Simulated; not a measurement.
**The (111) face of bcc Ba (12-atom slab): surface electronic structure**

How far below the vacuum do the levels of the (111) face of bcc Ba (12-atom slab) lie, and where along the normal do they sit?

Calculated with an electronic-structure code; DFT, PBEsol, plane-wave PAW, default files, scalar-relativistic.

The database entry behind the starting cell differs from later determinations by our own check (0.1 to 0.3 % short, probably kX units), so it need not match the best structure at ambient conditions.

### 1. The structure

It takes space group Im-3m (No. 229, cubic). The conventional cell has a = 5.013 Å, b = 5.013 Å, c = 5.013 Å, α = 90.00°, β = 90.00°, γ = 90.00°. Ba has 8 Ba at 4.34 Å nearest.

### 2. The crystal that the slab is cut from

The crystal itself, as given and without relaxation, is the reference for what the surface changes.

The input, input.yaml:

```yaml
crystal:
  lattice:
    - [-2.5065, 2.5065, 2.5065]
    - [2.5065, -2.5065, 2.5065]
    - [2.5065, 2.5065, -2.5065]
  atoms:
    - { symbol: Ba, position: [0.0, 0.0, 0.0] }
kpoints:
  mp_grid: { grid: [12, 12, 12] }
scf:
  occupations: { method: fermi_dirac, width: 0.05 }
  n_extra_bands: 12
hamiltonian:
  xc: pbesol
  pseudopotentials: { kind: paw }
output:
  forces: true
  stress: true
  dos:
    projected: true
    de: 0.05
    e_range: [-30, 12]
    nscf_kmesh: { grid: [16, 16, 16] }
```

On the command line:

```sh
$ dft run input.yaml --threads 4 --pin off --max-ram 14336MiB --backend cpu --events-out ev --progress --plain --runs-dir out
```

Numbers of over 12 decimals in the logs are rounded to 6 here.

What it wrote:

```text
scf.n_extra_bands = 12 over 5 filled bands (N_el = 10.0): the run solves 17 bands
Engine: dft, aarch64-unknown-linux-gnu
Pseudopotentials: kind: paw
Pseudopotential: Ba, paw, valence charge 10, recommended cutoff 420 eV (normal), Ba.paw
Functional definition: PBEsol
  exchange = pbesol_x
  correlation = pbesol_c
Crystal: 1 atoms, lattice volume = 62.989 Å³
Basis set: ecut = 420 eV, 1253 PW (Γ), exchange–correlation on 60×60×60 points (8 copies of the dense FFT grid, shifted against one another)
Bands: 17, of which v1, the nominal top of the filled ones, is band 5 counted from 1 (4 counted from 0)
Symmetry: 48 space group operations
Space group: Im-3m (ITA 229), of the structure as read, at distance tolerance 4.0e-5 Å
k-points: 72 of 1728
Non-local potential: Ba, projectors of the file, l = 0: 3, l = 1: 2, l = 2: 2, l = 3: 2
PAW form: soft (Blöchl's): semilocal exchange-correlation on the pseudo side does not see the compensation charge
PAW frozen core: Ba, regenerated for the run's functional, and the local potential with it (the file was generated under x = pbe(κ = 0.804, μ = 0.219515), c = pbe(β = 0.066725))
PAW one-centre angular grid: Ba, 194 points (default); XC on 64 Gauss nodes
Initial density: superposition of atomic densities (neutral atoms: chi_scale 0, normalization atom), corrected by the library's trained network
Initial wavefunctions: pseudopotential atomic-orbital guess
Functional: x = pbesol(κ = 0.804, μ = 0.123457), c = pbesol(β = 0.046)
SCF iter   1: F=—  HF=-5862.603881 eV  |F-HF|=—  |Δ(HF+E_count)|=         —  Δρ=1.63e-3  dr2=1.52e-3  ethr=1.77e-3  ⟨swp⟩=6.8  Hψ=9313  notcnv=0  defer=125
preconditioner: auto → Kerker (q_TF=auto, 2.008 Å⁻¹)  [metal: Δε(μ)=0.044 eV  Ē_g=5.542 eV  σ=0.050 eV  W_gap=0.22  n_scr=12 (ndim 8)  ℏωp=6.6 eV  f_vac=0.000  D(μ)=1.29/eV (n_scr^D=12)]
SCF iter   2: F=—  HF=-5862.604120 eV  |F-HF|=—  |Δ(HF+E_count)|=   2.39e-4  Δρ=1.01e-3  dr2=6.83e-4  ethr=1.52e-5  ⟨swp⟩=2.0  Hψ=2014  notcnv=0  defer=358
SCF iter   3: F=—  HF=-5862.604119 eV  |F-HF|=—  |Δ(HF+E_count)|=   1.32e-6  Δρ=1.36e-4  dr2=1.57e-5  ethr=6.83e-6  ⟨swp⟩=2.0  Hψ=892  notcnv=0  defer=358
SCF iter   4: F=—  HF=-5862.604124 eV  |F-HF|=—  |Δ(HF+E_count)|=   5.52e-6  Δρ=4.90e-5  dr2=9.41e-7  ethr=1.57e-7  ⟨swp⟩=2.4  Hψ=1120  notcnv=0  defer=358
iter 5 did not close the SCF: its close was put off for the readings that it lacked (scf_convergence_deferred on its scf_iter line)
SCF iter   5: F=-5862.604125 eV  HF=-5862.604125 eV  |F-HF|=2.41e-8  |Δ(HF+E_count)|=   9.62e-7  Δρ=6.99e-6  dr2=3.54e-8  ethr=9.41e-9  ⟨swp⟩=2.8  Hψ=1109  notcnv=0  defer=358
SCF iter   6: F=-5862.604125 eV  HF=-5862.604125 eV  |F-HF|=1.18e-9  |Δ(HF+E_count)|=   2.52e-8  Δρ=1.64e-6  dr2=2.21e-9  ethr=3.54e-10  ⟨swp⟩=7.1  Hψ=7562  notcnv=0
SCF 1 converged in 6 iterations: F = -5862.604125 eV  dr2 = 2.21e-9
  greatest PAW one-centre occupation: 0.959 electrons in one spin orbital (limit 2), on the Ba atom at site 0 (counted from 0), in its partial waves of l = 0
NSCF: frozen V_eff on 145 k-points
SCF converged after 6 iterations
Free energy (F): -5862.604125 eV
Harris-Foulkes:  -5862.604125 eV  (|F-HF|=1.18e-9)
Internal energy: -5862.593523 eV  (E = F + TS)
E sigma→0 (E₀):  -5862.598824 eV
Entropy (-TS):   -0.010603 eV (-10.603 meV/atom)
Fermi energy:    5.720627 eV
--- Per-component energies (eV) ---
  E_band       = -85.757202
  E_kinetic    = 166.287362
  E_local      = -378.290719  (includes V_loc(G=0)·N_el)
  E_nonlocal   = 58.424106
  E_hartree    = 118.955633
  E_xc         = -164.976218
  E_vxc        = -133.129751  (∫ρ·V_xc dr)
  E_paw        = -5140.467364  (= ΣΔE_a)
  E_vpaw       = -36.959728  (= ΣTr[D̂ρ^β])
  E_aug_tail   = -0.000002  (compensation charges beyond the density's cutoff)
  E_ewald      = -522.677753
  E_core_change = 0.151433  (= ΣΔE_core)
  E_smearing   = -0.010603  (= −TS)
  E_closure    = 0.000000  (closes the sum)
  Σ components = -5862.604125   (vs F -5862.604125, Δ=0.00e0)
--- Forces (eV/Å), atoms counted from 1 ---
  atom   1  Ba    -0.00000000     0.00000000    -0.00000000
  max |Σ_I F_I| component: 1.44e-32 eV/Å
--- Stress (GPa, compression-positive) ---
       -0.658834      -0.000000       0.000000
       -0.000000      -0.658834       0.000000
       -0.000000       0.000000      -0.658834
  P = ⅓ Tr σ = -0.6588 GPa (-6.588 kbar)
--- Band table (eV; the first three rows and the last of 72) ---
  k-point 0: bands = [... 1 lower, -8.0536, -8.0536, -8.0536, 2.9624, 7.5449, 7.5449, 7.5449, 8.9789, ... 8 higher]
  k-point 1: bands = [... 1 lower, -8.0871, -8.0639, -8.0538, 3.0929, 7.4319, 7.4788, 7.6705, 8.7696, ... 8 higher]
  k-point 2: bands = [... 1 lower, -8.1769, -8.0919, -8.0543, 3.4583, 7.1666, 7.2133, 8.0403, 8.5986, ... 8 higher]
  k-point 71: bands = [... 1 lower, -8.3772, -8.3772, -8.3772, 5.1942, 5.1942, 9.7278, 9.7278, 9.7278, ... 8 higher]
```

Wall time 2.2 s (4 threads of Arm Neoverse V2, shared host); peak memory 0.38 GiB; 6.6 s of CPU time.

This step gave:

```yaml
free_energy: -5862.6041 eV
energy_at_zero_smearing: -5862.5988 eV
smearing_term_ts: 0.01060 eV
fermi_energy: 5.721 eV
symmetry_operations: 48
pressure: -0.6588 GPa
zero_of_energy: Fermi level
share_of_occupied_states_in_no_projected_shell: 0.0588 of the occupied states in the window
dos_at_the_fermi_level: 1.190 states/eV/cell
```

Recipe: projected DOS times atomic cross section and asymmetry factor (linear light, 10° from the polarisation), occupied states only, Fermi edge at 20 K, a Lorentzian width of 0.05 eV growing by 0 eV per eV of binding energy, and a resolution of 0.35 eV. Curves are cut 10 eV under the photon energy, above any shell that the free atom's threshold puts out of reach, or at the lower edge of the window: 11.2 eV at 21.2 eV, 30 eV at 150 eV, 30 eV at 1486.7 eV and 30 eV at 5414.7 eV. Matrix elements of the solid and inelastic losses aren't modelled, nor non-dipole terms, which matter above 3 keV.

How the area divides among the shells (%):

```csv
shell,21.2 eV,150 eV,1486.7 eV,5414.7 eV
Ba 5s,0.0,49.3,26.4,33.8
Ba 6s,2.5,3.9,1.8,2.3
Ba 5p,0.0,46.4,69.8,63.3
Ba 5d*,97.2,0.5,2.0,0.6
```

At the Fermi level the DOS is 1.19 states/eV a cell.

### 3. Relaxation

System of this step: Ba. The cell holds 12 atoms: 12 Ba. Its edges and angles: a = 7.089 Å, b = 7.089 Å, c = 29.918 Å, α = 90.0°, β = 90.0°, γ = 60.0°. It derives from Ba. How the cell was made: stoichiometric; both faces alike. Regions: L1, 1 atom (1 Ba); L2, 1 atom (1 Ba); L3, 1 atom (1 Ba); mid, 2 atoms (2 Ba); rest, 7 atoms (7 Ba). Vacuum lies along c.

Levels and vacuum steps follow bond lengths, so the atoms are relaxed first. 4 atoms are held to stand for the bulk.

The input, input.yaml:

```yaml
crystal:
  lattice:
    - [7.0894525882, 0.0, 0.0]
    - [3.5447262941, 6.1396460403, 0.0]
    - [0.0, 0.0, 29.918412947]
  atoms:
    - { symbol: Ba, position: [0.0, 0.0, 0.76603037] }
    - { symbol: Ba, position: [0.333333333, 0.333333333, 0.717661212] }
    - { symbol: Ba, position: [0.666666667, 0.666666667, 0.669292054] }
    - { symbol: Ba, position: [0.0, 0.0, 0.620922896] }
    - { symbol: Ba, position: [0.333333333, 0.333333333, 0.572553737] }
    - { symbol: Ba, position: [0.666666667, 0.666666667, 0.524184579] }
    - { symbol: Ba, position: [0.0, 0.0, 0.475815421] }
    - { symbol: Ba, position: [0.333333333, 0.333333333, 0.427446263] }
    - { symbol: Ba, position: [0.666666667, 0.666666667, 0.379077104] }
    - { symbol: Ba, position: [0.0, 0.0, 0.330707946] }
    - { symbol: Ba, position: [0.333333333, 0.333333333, 0.282338788] }
    - { symbol: Ba, position: [0.666666667, 0.666666667, 0.23396963] }
kpoints:
  mp_grid: { grid: [6, 6, 1] }
scf:
  occupations: { method: fermi_dirac, width: 0.05 }
  n_extra_bands: 11
hamiltonian:
  xc: pbesol
  pseudopotentials: { kind: paw }
output:
  forces: true
  write_potential: true
  volumetric_format: []
relax:
  f_tol: 0.03
  max_steps: 45
  constraints: [{ sites: [4, 5, 6, 7] }]
```

What it wrote:

```text
[...]
Crystal: 12 atoms, lattice volume = 1302.251 Å³
Basis set: ecut = 420 eV, 25473 PW (Γ), exchange–correlation on 96×96×400 points (8 copies of the dense FFT grid, shifted against one another)
Bands: 71, of which v1, the nominal top of the filled ones, is band 60 counted from 1 (59 counted from 0)
Symmetry: 12 space group operations
[...]
k-points: 7 of 36
[...]
SCF iter   1: F=—  HF=-70348.753678 eV  |F-HF|=—  |Δ(HF+E_count)|=         —  Δρ=1.43e-3  dr2=3.06e-1  ethr=1.77e-3  ⟨swp⟩=21.4  Hψ=3839  notcnv=0
[...]
SCF iter   6: F=-70348.755070 eV  HF=-70348.755071 eV  |F-HF|=1.79e-6  |Δ(HF+E_count)|=   2.74e-6  Δρ=4.40e-6  dr2=3.15e-6  ethr=1.87e-8  ⟨swp⟩=19.4  Hψ=6251  notcnv=0
SCF 1 converged in 6 iterations: F = -70348.755070 eV  dr2 = 3.15e-6
[...]
relax step   1: F+E_penalty+E_count = -70348.75506952 eV  Δ(F+E_penalty+E_count) = +0.000e0 eV  max|allowed force component| = 3.031e-1 eV/Å  Δτ_max = 0.0000 Å  (6 SCF iters, dr2 threshold 2.25e-5 eV, accepted)
[...]
iter 1 solved again at ethr=1.25e-4 eV; its pass at ethr=3.10e-3 eV (dr2=1.49e-1 eV) is discarded
[...]
SCF iter   6: F=-70348.835344 eV  HF=-70348.835347 eV  |F-HF|=3.14e-6  |Δ(HF+E_count)|=   5.87e-7  Δρ=8.22e-6  dr2=4.38e-6  ethr=4.79e-9  ⟨swp⟩=17.9  Hψ=5869  notcnv=0
SCF 2 converged in 6 iterations: F = -70348.835344 eV  dr2 = 4.38e-6
relax step   2: F+E_penalty+E_count = -70348.83534413 eV  Δ(F+E_penalty+E_count) = -8.027e-2 eV  max|allowed force component| = 1.994e-1 eV/Å  Δτ_max = 0.1311 Å  (6 SCF iters, dr2 threshold 5.74e-6 eV, accepted)
SCF iter   1: F=—  HF=-70348.913522 eV  |F-HF|=—  |Δ(HF+E_count)|=         —  Δρ=1.42e-3  dr2=2.38e-1  ethr=2.98e-3  ⟨swp⟩=6.9  Hψ=1403  notcnv=0
[...]
SCF iter   7: F=-70348.891805 eV  HF=-70348.891806 eV  |F-HF|=5.46e-7  |Δ(HF+E_count)|=   4.75e-7  Δρ=3.64e-6  dr2=8.64e-7  ethr=2.07e-9  ⟨swp⟩=17.0  Hψ=5567  notcnv=0
SCF 3 converged in 7 iterations: F = -70348.891805 eV  dr2 = 8.64e-7
relax step   3: F+E_penalty+E_count = -70348.89180506 eV  Δ(F+E_penalty+E_count) = -5.646e-2 eV  max|allowed force component| = 3.097e-2 eV/Å  Δτ_max = 0.1925 Å  (7 SCF iters, dr2 threshold 2.48e-6 eV, accepted)
SCF iter   1: F=—  HF=-70348.892809 eV  |F-HF|=—  |Δ(HF+E_count)|=         —  Δρ=1.88e-4  dr2=1.68e-2  ethr=2.74e-5  ⟨swp⟩=3.9  Hψ=943  notcnv=0
[...]
SCF iter   6: F=-70348.892403 eV  HF=-70348.892403 eV  |F-HF|=1.16e-8  |Δ(HF+E_count)|=   1.82e-8  Δρ=7.63e-7  dr2=2.06e-8  ethr=8.33e-11  ⟨swp⟩=15.4  Hψ=4360  notcnv=0
SCF 4 converged in 6 iterations: F = -70348.892403 eV  dr2 = 2.06e-8
relax step   4: F+E_penalty+E_count = -70348.89240347 eV  Δ(F+E_penalty+E_count) = -5.984e-4 eV  max|allowed force component| = 6.881e-3 eV/Å  Δτ_max = 0.0243 Å  (6 SCF iters, accepted)
NSCF: frozen V_eff on 7 k-points
the band table was solved once a step of the walk had ended and its energy, with any forces and stress, was formed, with the checks that follow a solve (2729 applications of the Hamiltonian). They found nothing against the state; the energy, forces and stress were not computed again (output.eigenvalues in the input reference)
WARN: The output density's exchange-correlation potential varies sharply where the density is thin. Do not read a vacuum level from v_tot or v_xc, or from such a field of the output density. On a cell that repeats whose density bears no net charge and no dipole along the vacuum's axis use v_es (v_loc + v_h of the components); under efield.dipole_correction with no amplitude use v_es + v_field, which holds any externa [...]
SCF converged after 6 iterations
Free energy (F): -70348.892403 eV
[...]
Internal energy: -70348.756494 eV  (E = F + TS)
E sigma→0 (E₀):  -70348.824449 eV
Entropy (-TS):   -0.135910 eV (-11.326 meV/atom)
Fermi energy:    2.392946 eV
[...]
--- Forces (eV/Å), atoms counted from 1 ---
  atom   1  Ba     0.00000000    -0.00000000    -0.00473085
  atom   2  Ba    -0.00000000    -0.00000000     0.00271889
  atom   3  Ba    -0.00000000     0.00000000    -0.00122820
  atom   4  Ba    -0.00000000     0.00000000     0.00688050
  atom   5  Ba     0.00000000    -0.00000000    -0.22295178
  atom   6  Ba    -0.00000000    -0.00000000     0.00302794
  atom   7  Ba    -0.00000000     0.00000000    -0.00302794
  atom   8  Ba     0.00000000     0.00000000     0.22295178
  atom   9  Ba     0.00000000    -0.00000000    -0.00688050
  atom  10  Ba     0.00000000    -0.00000000     0.00122820
  atom  11  Ba     0.00000000     0.00000000    -0.00271889
  atom  12  Ba     0.00000000     0.00000000     0.00473085
  max |Σ_I F_I| component: 2.31e-18 eV/Å
--- Band table (eV; the first three rows and the last of 7) ---
  k-point 0: bands = [... 56 lower, 2.1444, 2.4893, 2.4893, 2.4942, 2.6414, 2.6466, 2.7360, 2.7360, ... 7 higher]
  k-point 1: bands = [... 56 lower, 2.1775, 2.2355, 2.2682, 2.3480, 2.4431, 2.5624, 2.6417, 2.7216, ... 7 higher]
  k-point 2: bands = [... 56 lower, 2.0011, 2.1437, 2.2175, 2.2853, 2.4698, 2.4877, 2.5578, 2.7459, ... 7 higher]
  k-point 6: bands = [... 56 lower, 1.8650, 1.9577, 1.9577, 1.9687, 2.5492, 2.5492, 2.8268, 2.8643, ... 7 higher]
--- Relaxed structure (4 steps of the walk, 4 accepted, 0 SCFs on fresh bases) ---
  F+E_penalty+E_count = -70348.89240347 eV   max|allowed force component| = 6.881e-3 eV/Å
  atoms:
    - { symbol: Ba, position: [0, 0, 0.759842] }
    - { symbol: Ba, position: [0.333333, 0.333333, 0.706525] }
    - { symbol: Ba, position: [0.666667, 0.666667, 0.671416] }
    - { symbol: Ba, position: [0, 0, 0.620552] }
    - { symbol: Ba, position: [0.333333, 0.333333, 0.572553737] }
    - { symbol: Ba, position: [0.666667, 0.666667, 0.524184579] }
    - { symbol: Ba, position: [0.0, 0.0, 0.475815] }
    - { symbol: Ba, position: [0.333333, 0.333333, 0.427446] }
    - { symbol: Ba, position: [0.666667, 0.666667, 0.379448] }
    - { symbol: Ba, position: [0, 0, 0.328584] }
    - { symbol: Ba, position: [0.333333, 0.333333, 0.293475] }
    - { symbol: Ba, position: [0.666667, 0.666667, 0.240158] }
```

Elapsed: 42 s, on 4 threads; peak memory 2.6 GiB.

Relaxation path:

```csv
step,energy less that of the first step (eV),largest force component (eV/Å)
1,0.0000,0.3031
2,-0.0803,0.1994
3,-0.1367,0.0310
4,-0.1373,0.0069
```

The run keeps the 12 symmetry operations that it works with, so distortions that break them were not tested.

The atoms that moved most (Å):

```csv
atom,dx,dy,dz,length
Ba2,0.000,0.000,-0.333,0.333
Ba11,0.000,0.000,0.333,0.333
Ba12,0.000,0.000,0.185,0.185
Ba1,0.000,0.000,-0.185,0.185
Ba10,0.000,0.000,-0.064,0.064
Ba3,0.000,0.000,0.064,0.064
Ba4,0.000,0.000,-0.011,0.011
Ba9,0.000,0.000,0.011,0.011
```

Numbers from this step:

| Item | Value |
| --- | --- |
| free energy | -70348.8924 eV |
| energy at zero smearing | -70348.8244 eV |
| smearing term TS | 0.1359 eV |
| Fermi energy | 2.393 eV |
| symmetry operations | 12 |
| work function, upper face | 2.401 eV |
| work function, lower face | 2.401 eV |

The relaxation ends 11 meV an atom lower, with a largest force component of 0.0069 eV/Å on the free atoms.

### 4. Bands by layer

This is the main run. States are solved along the surface zone's path and weighed by where they lie along the normal, since photoemission sees the top layers.

The input, input.yaml:

```yaml
crystal:
  lattice:
    - [7.0894525882, 0.0, 0.0]
    - [3.5447262941, 6.1396460403, 0.0]
    - [0.0, 0.0, 29.918412947]
  atoms:
    - { symbol: Ba, position: [0.0, 0.0, 0.7598421942] }
    - { symbol: Ba, position: [0.3333333333, 0.3333333333, 0.7065245573] }
    - { symbol: Ba, position: [0.6666666667, 0.6666666667, 0.6714164213] }
    - { symbol: Ba, position: [0.0, 0.0, 0.6205518994] }
    - { symbol: Ba, position: [0.3333333333, 0.3333333333, 0.572553737] }
    - { symbol: Ba, position: [0.6666666667, 0.6666666667, 0.524184579] }
    - { symbol: Ba, position: [0.0, 0.0, 0.475815421] }
    - { symbol: Ba, position: [0.3333333333, 0.3333333333, 0.427446263] }
    - { symbol: Ba, position: [0.6666666667, 0.6666666667, 0.3794481006] }
    - { symbol: Ba, position: [0.0, 0.0, 0.3285835787] }
    - { symbol: Ba, position: [0.3333333333, 0.3333333333, 0.2934754427] }
    - { symbol: Ba, position: [0.6666666667, 0.6666666667, 0.2401578058] }
kpoints:
  mp_grid: { grid: [6, 6, 1] }
scf:
  occupations: { method: fermi_dirac, width: 0.05 }
  n_extra_bands: 41
hamiltonian:
  xc: pbesol
  pseudopotentials: { kind: paw }
output:
  forces: true
  write_potential: true
  volumetric_format: []
  dos:
    projected: true
    de: 0.05
    e_range: [-30, 12]
    method: { smearing: { sigma: 0.15, scheme: gaussian } }
  eigenstates:
    kpoints:
      - [-0.33333333, 0.33333333, 0.0]
      - [-0.375, 0.3125, 0.0]
      - [-0.41666667, 0.29166667, 0.0]
      - [-0.45833333, 0.27083333, 0.0]
      - [0.5, 0.25, 0.0]
      - [0.45833333, 0.22916667, 0.0]
      # [... 30 more points ...]
      - [-0.375, 0.25, 0.0]
      - [-0.35416667, 0.29166667, 0.0]
    e_range: [-8.0, 4.0]
    unfold:
      supercell_matrix: [[1, 0, 0], [0, 1, 0], [0, 0, 1]]
      layers:
        axis: 3
        edges: [0.106461, 0.311029, 0.429128, 0.570872, 0.68897, 0.893538]
```

What it wrote:

```text
[...]
Crystal: 12 atoms, lattice volume = 1302.251 Å³
Basis set: ecut = 420 eV, 25473 PW (Γ), exchange–correlation on 96×96×400 points (8 copies of the dense FFT grid, shifted against one another)
Bands: 101, of which v1, the nominal top of the filled ones, is band 60 counted from 1 (59 counted from 0)
Symmetry: 12 space group operations
[...]
k-points: 7 of 36
[...]
SCF iter   1: F=—  HF=-70348.899875 eV  |F-HF|=—  |Δ(HF+E_count)|=         —  Δρ=1.43e-3  dr2=3.89e-1  ethr=1.77e-3  ⟨swp⟩=12.9  Hψ=5343  notcnv=0  defer=35
[...]
SCF iter   8: F=-70348.892404 eV  HF=-70348.892404 eV  |F-HF|=8.32e-9  |Δ(HF+E_count)|=   4.42e-8  Δρ=5.58e-7  dr2=2.42e-8  ethr=8.33e-11  ⟨swp⟩=25.1  Hψ=6641  notcnv=0
SCF 1 converged in 8 iterations: F = -70348.892404 eV  dr2 = 2.42e-8
[...]
SCF converged after 8 iterations
Free energy (F): -70348.892404 eV
[...]
Internal energy: -70348.756492 eV  (E = F + TS)
E sigma→0 (E₀):  -70348.824448 eV
Entropy (-TS):   -0.135912 eV (-11.326 meV/atom)
Fermi energy:    2.392955 eV
[...]
--- Forces (eV/Å), atoms counted from 1 ---
  atom   1  Ba     0.00000000     0.00000000    -0.00473655
  atom   2  Ba     0.00000000    -0.00000000     0.00272637
  atom   3  Ba    -0.00000000     0.00000000    -0.00122143
  atom   4  Ba     0.00000000     0.00000000     0.00687759
  atom   5  Ba     0.00000000    -0.00000000    -0.22296939
  atom   6  Ba     0.00000000    -0.00000000     0.00302027
  atom   7  Ba    -0.00000000     0.00000000    -0.00302027
  atom   8  Ba     0.00000000     0.00000000     0.22296939
  atom   9  Ba     0.00000000    -0.00000000    -0.00687759
  atom  10  Ba    -0.00000000    -0.00000000     0.00122143
  atom  11  Ba    -0.00000000     0.00000000    -0.00272637
  atom  12  Ba     0.00000000    -0.00000000     0.00473655
  max |Σ_I F_I| component: 9.54e-18 eV/Å
--- Band table (eV; the first three rows and the last of 7) ---
  k-point 0: bands = [... 56 lower, 2.1444, 2.4893, 2.4893, 2.4942, 2.6414, 2.6466, 2.7360, 2.7360, ... 37 higher]
  k-point 1: bands = [... 56 lower, 2.1775, 2.2355, 2.2682, 2.3480, 2.4432, 2.5624, 2.6417, 2.7216, ... 37 higher]
  k-point 2: bands = [... 56 lower, 2.0011, 2.1437, 2.2175, 2.2853, 2.4698, 2.4877, 2.5578, 2.7459, ... 37 higher]
  k-point 6: bands = [... 56 lower, 1.8650, 1.9577, 1.9577, 1.9687, 2.5492, 2.5492, 2.8268, 2.8643, ... 37 higher]
```

Wall time 1.9 min (4 threads); peak memory 4.7 GiB.

Numbers from this step:

| Property | Result |
| --- | --- |
| share of occupied states in no projected shell | 0.0607 of the occupied states in the window |
| DOS at the Fermi level | 17.48 states/eV/cell |

[end of part 1 of 3]

[Logs are printed without paths, hosts, clocks, repeated set-up lines and the standing remarks that a program may print on its own settings, such as how far it seeks lower states.]

[Hosts, paths, dates, database ids (printed as entryN), source tags and the programs' standing remarks are cut or masked in the printed files.]

[Maps of the electrostatic potential energy from the program leave out the sawtooth potential of an applied field or a dipole correction, so their vacuum need not be flat; work functions include it.]
